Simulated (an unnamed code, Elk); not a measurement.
**WSeS (model structure): what the settings do to the optical spectrum**

Aim: to see which settings the spectrum of WSeS (model structure) depends on. The cell was made here by substitution or stacking, whether or not such a phase is known. The cell is first relaxed with the unnamed code.

Calculated with Elk 11.2.3 (patched build); DFT, PBE, all-electron APW+lo, Dirac cores, scalar-relativistic bands, independent-particle optical response without local fields.

Most raw output is cut from this account.

### Step 1. The starting structure

The cell holds 3 atoms: 1 W, 1 Se and 1 S. Its edges and angles: a = 3.295 Å, b = 3.295 Å, c = 30.277 Å, α = 90.0°, β = 90.0°, γ = 120.0°. The S of the upper face replaced by Se in a single layer of WS2. Vacuum lies along c. The height across the vacuum is the one that the program set for its solve, not the one typed.

### Step 2. Relaxation

Spectra hang on bond lengths, so the cell is first brought to its minimum.

This step: DFT, PBE, plane-wave PAW, default files, scalar-relativistic, relaxation (unnamed code).

input.yaml

```yaml
crystal:
  lattice:
    - [3.2954032283, -2.9e-09, 0.0]
    - [-1.6477016117, 2.8539029129, 0.0]
    - [0.0, 0.0, 19.125]
  atoms:
    - { symbol: W, position: [0.0, 0.0, 0.5] }
    - { symbol: Se, position: [0.3333333333, 0.6666666667, 0.58466425] }
    - { symbol: S, position: [0.3333333333, 0.6666666667, 0.41533575] }
  periodic: [true, true, false]
kpoints:
  mp_grid: { grid: [8, 8, 1] }
scf:
  occupations: { method: fermi_dirac, width: 0.05 }
hamiltonian:
  xc: pbe
output:
  forces: true
  stress: true
relax:
  f_tol: 0.02
  max_steps: 50
  cell: {}
```

Launch:

```bash
> dft run input.yaml --threads 4 --pin off --max-ram 8192MiB --backend cpu --events-out ev --progress --plain --runs-dir out
```

It took 8 s on 4 threads of Arm Neoverse V2, shared host; peak memory 0.55 GiB; 29 s of CPU time.

With the open boundary the program solves in a cell lengthened to 30.3 Å along the normal; volumes below are of that cell.

The steps of the relaxation:

```tsv
step	energy less that of the first step (eV)	largest force component (eV/Å)	volume (Å³)
1	0.0000	2.4901	284.75
2	-0.0757	1.6489	275.51
3	-0.1256	0.0878	278.00
4	-0.1261	0.0451	277.47
5	-0.1262	0.0048	277.28
6*	-0.1259	0.0047	277.28
```

Relaxation steps marked * repeat the geometry before them on a plane-wave basis chosen anew for their cell, so energy and pressure can jump there.

Forces are held to the 6 operations that the run works with; a distortion that breaks them can't arise in this run.

```tsv
cell as run	before	after	change
a (Å)	3.295	3.252	-1.3 %
b (Å)	3.295	3.252	-1.3 %
```

The atoms that moved most (Å, along periodic axes as changes of fractional coordinates times the final cell, across vacuum about the mean position):

```tsv
atom	dx	dy	dz	length
W1	0.000	0.000	-0.059	0.059
Se2	0.000	0.000	0.035	0.035
S3	0.000	0.000	0.023	0.023
```

Final coordinates:

```
W Se S
1.0
     3.25192    0.00000    0.00000
    -1.62596    2.81624    0.00000
     0.00000    0.00000   30.27682
W Se S
1 1 1
Cartesian
  0.0000 0.0000 9.5039
  0.0000 1.8775 11.2170
  0.0000 1.8775 7.9666
```

The relaxation ends with a largest force component of 0.0047 eV/Å.

### Step 3. Ground state

First the ground state: is it a metal or has it a gap?

This step: DFT, PBE, all-electron APW+lo, Dirac cores, scalar-relativistic bands, ground state (Elk 11.2.3 (patched build)).

The cell differs from the one that the last finished run ended in (c 30.277 → 19.125 Å).

elk.in

```
tasks
  0
  120

xctype
  20

nempty
  30

lorbcnd
  .true.

rgkmax
  7.0

swidth
  0.0018375

maxscl
  100

epsengy
  1e-05

sppath
  './'

avec
  6.145235707119 -0.000000005264 0.000000000000
  -3.072617849000 5.321930237240 0.000000000000
  0.000000000000 0.000000000000 36.141012133468

atoms
  3
  'W.in'
  1
  1.000000000000 1.000000000000 0.495406683100   0.000 0.000 0.000
  'Se.in'
  1
  0.333333333333 0.666666666667 0.584978625400   0.000 0.000 0.000
  'S.in'
  1
  0.333333333333 0.666666666667 0.415021374600   0.000 0.000 0.000

ngridk
  20 20 1
```

Launch:

```bash
> OMP_NUM_THREADS=4 elk
```

Numbers from this step:

- total energy: -18996 Ha
- Fermi energy: -0.2736 eV
- DOS at the Fermi level: 4.60e-8 states/eV/cell
- gap on the k-mesh: 1.771 eV
- direct gap on the mesh: 1.771 eV

There is a gap, 1.77 eV on this mesh (points off the mesh can give less), so no carriers' term is needed.

### Step 4. Independent particles

With the density converged, the vertical transitions are summed over the zone.

This step: DFT, PBE, all-electron APW+lo, Dirac cores, scalar-relativistic bands, independent-particle optical response without local fields (Elk 11.2.3 (patched build)).

Edit elk.in of step 3 so:

```diff
@@ -1,4 +1,7 @@
 tasks
-  0
-  120
+  121
+
+optcomp
+  1 1
+  3 3
 
@@ -17,9 +20,7 @@
 swidth
-  0.0018375
+  0.0036749
 
-maxscl
-  100
-
-epsengy
-  1e-05
+wplot
+  400 100 0
+  0.0 0.55124
```

Launch:

```bash
> OMP_NUM_THREADS=4 elk
```

Read-outs, printed or worked out from the files:

| Quantity | Value |
| --- | --- |
| static polarisability along x | 7.126 Å |
| strongest absorbance peak | 4.057 eV |
| peak absorbance | 19.13 % |

The absorbance of the free sheet, E ∥ x has structure finer than the step of the table below, so its rows give means over 0.5 eV, whole bins alone (the curve runs from 0 to 15.0 eV). Peaks (eV: height): 3.08: 18.0, 4.05: 19.1, 5.25: 17.6, 10.72: 14.0.

Values under the direct gap are tails of Lorentzian lines. The absorbance of the free sheet, E ∥ x by photon energy; means over each step:

photon energy (eV), absorbance of the free sheet, E ∥ x (%) and a bar:
```
      0.5        0.0 
      1.0        0.1 
      1.5        1.0 ##
      2.0        4.4 ########
      2.5       10.8 ###################
      3.0       16.2 ############################
      3.5       15.1 ##########################
      4.0       17.3 ##############################
      4.5       16.1 ############################
      5.0       14.4 #########################
      5.5       16.3 ############################
      6.0       15.1 ##########################
      6.5       15.8 ###########################
      7.0       14.4 #########################
      7.5        9.9 #################
      8.0       10.6 ##################
      8.5        9.4 ################
      9.0       10.2 ##################
      9.5       11.5 ####################
     10.0       12.1 #####################
     10.5       12.7 ######################
     11.0       13.0 #######################
     11.5       11.8 #####################
     12.0       10.5 ##################
     12.5       10.4 ##################
     13.0        9.3 ################
     13.5        7.8 ##############
     14.0        7.7 #############
     14.5        7.6 #############
```

### Step 5. RPA with local fields

Local fields let the induced charge screen the field inside the cell, which as a rule lowers ε, most along directions where the density is uneven.

This step: DFT, PBE, all-electron APW+lo, Dirac cores, scalar-relativistic bands, RPA, optical limit (Elk 11.2.3 (patched build)).

Edit elk.in of step 4 so:

```diff
@@ -1,3 +1,9 @@
 tasks
-  121
+  320
+
+fxctype
+  1
+
+gmaxrf
+  2.2
```

Launch:

```bash
> OMP_NUM_THREADS=4 elk
```

The run was cut off at its time limit.

### Step 6. Loss at finite momentum

At finite momentum transfer the loss function −Im 1/ε shows plasmons and single-particle transitions.

This step: DFT, PBE, all-electron APW+lo, Dirac cores, scalar-relativistic bands, RPA, finite momentum transfer (Elk 11.2.3 (patched build)).

Edit elk.in of step 5 so:

```diff
@@ -9,5 +9,4 @@
 
-optcomp
-  1 1
-  3 3
+vecql
+  0.250000000000 0.000000000000 0.000000000000
 
@@ -30,3 +29,3 @@
   400 100 0
-  0.0 0.55124
+  0.0 1.10248
```

Launch:

```bash
> OMP_NUM_THREADS=4 elk
```

The run was cut off at its time limit.

### Step 7. What came out

* static polarisability along x: 7.13 Å
* strongest absorbance peak: 4.06 eV
* peak absorbance: 19.1 %

What this shows: In the base run the highest peak of the absorbance is 19.1 % of normally incident light, at 4.06 eV (E ∥ x, up to 15 eV). Excitons and phonon-assisted transitions are missing, and so are local fields; PBE gaps are as a rule too small, which pulls the onset down and the polarisability up. Spin-orbit coupling is left out although heavy atoms are present. The sum runs over mesh points, so small or evenly spaced maxima can still be ripples of the mesh. In the base run the cell is 19.1 Å high, and the in-plane polarisability is (ε − 1) times that height over 4π; a run in another cell uses its own height. The mesh misses the corner K of the hexagonal zone, so gaps read from it can be too wide where band edges lie there. Besides steps told in other documents, this task had 3 steps that ran out of time; those not told in a step above aren't shown.

[Machine, clock and banner lines and Python warnings are left out of the logs.]

[Logs are printed without paths, hosts, clocks, repeated set-up lines and the standing remarks that a program may print on its own settings, such as how far it seeks lower states.]

[Hosts, paths, dates, database ids (printed as entryN), source tags and the programs' standing remarks are cut or masked in the printed files.]
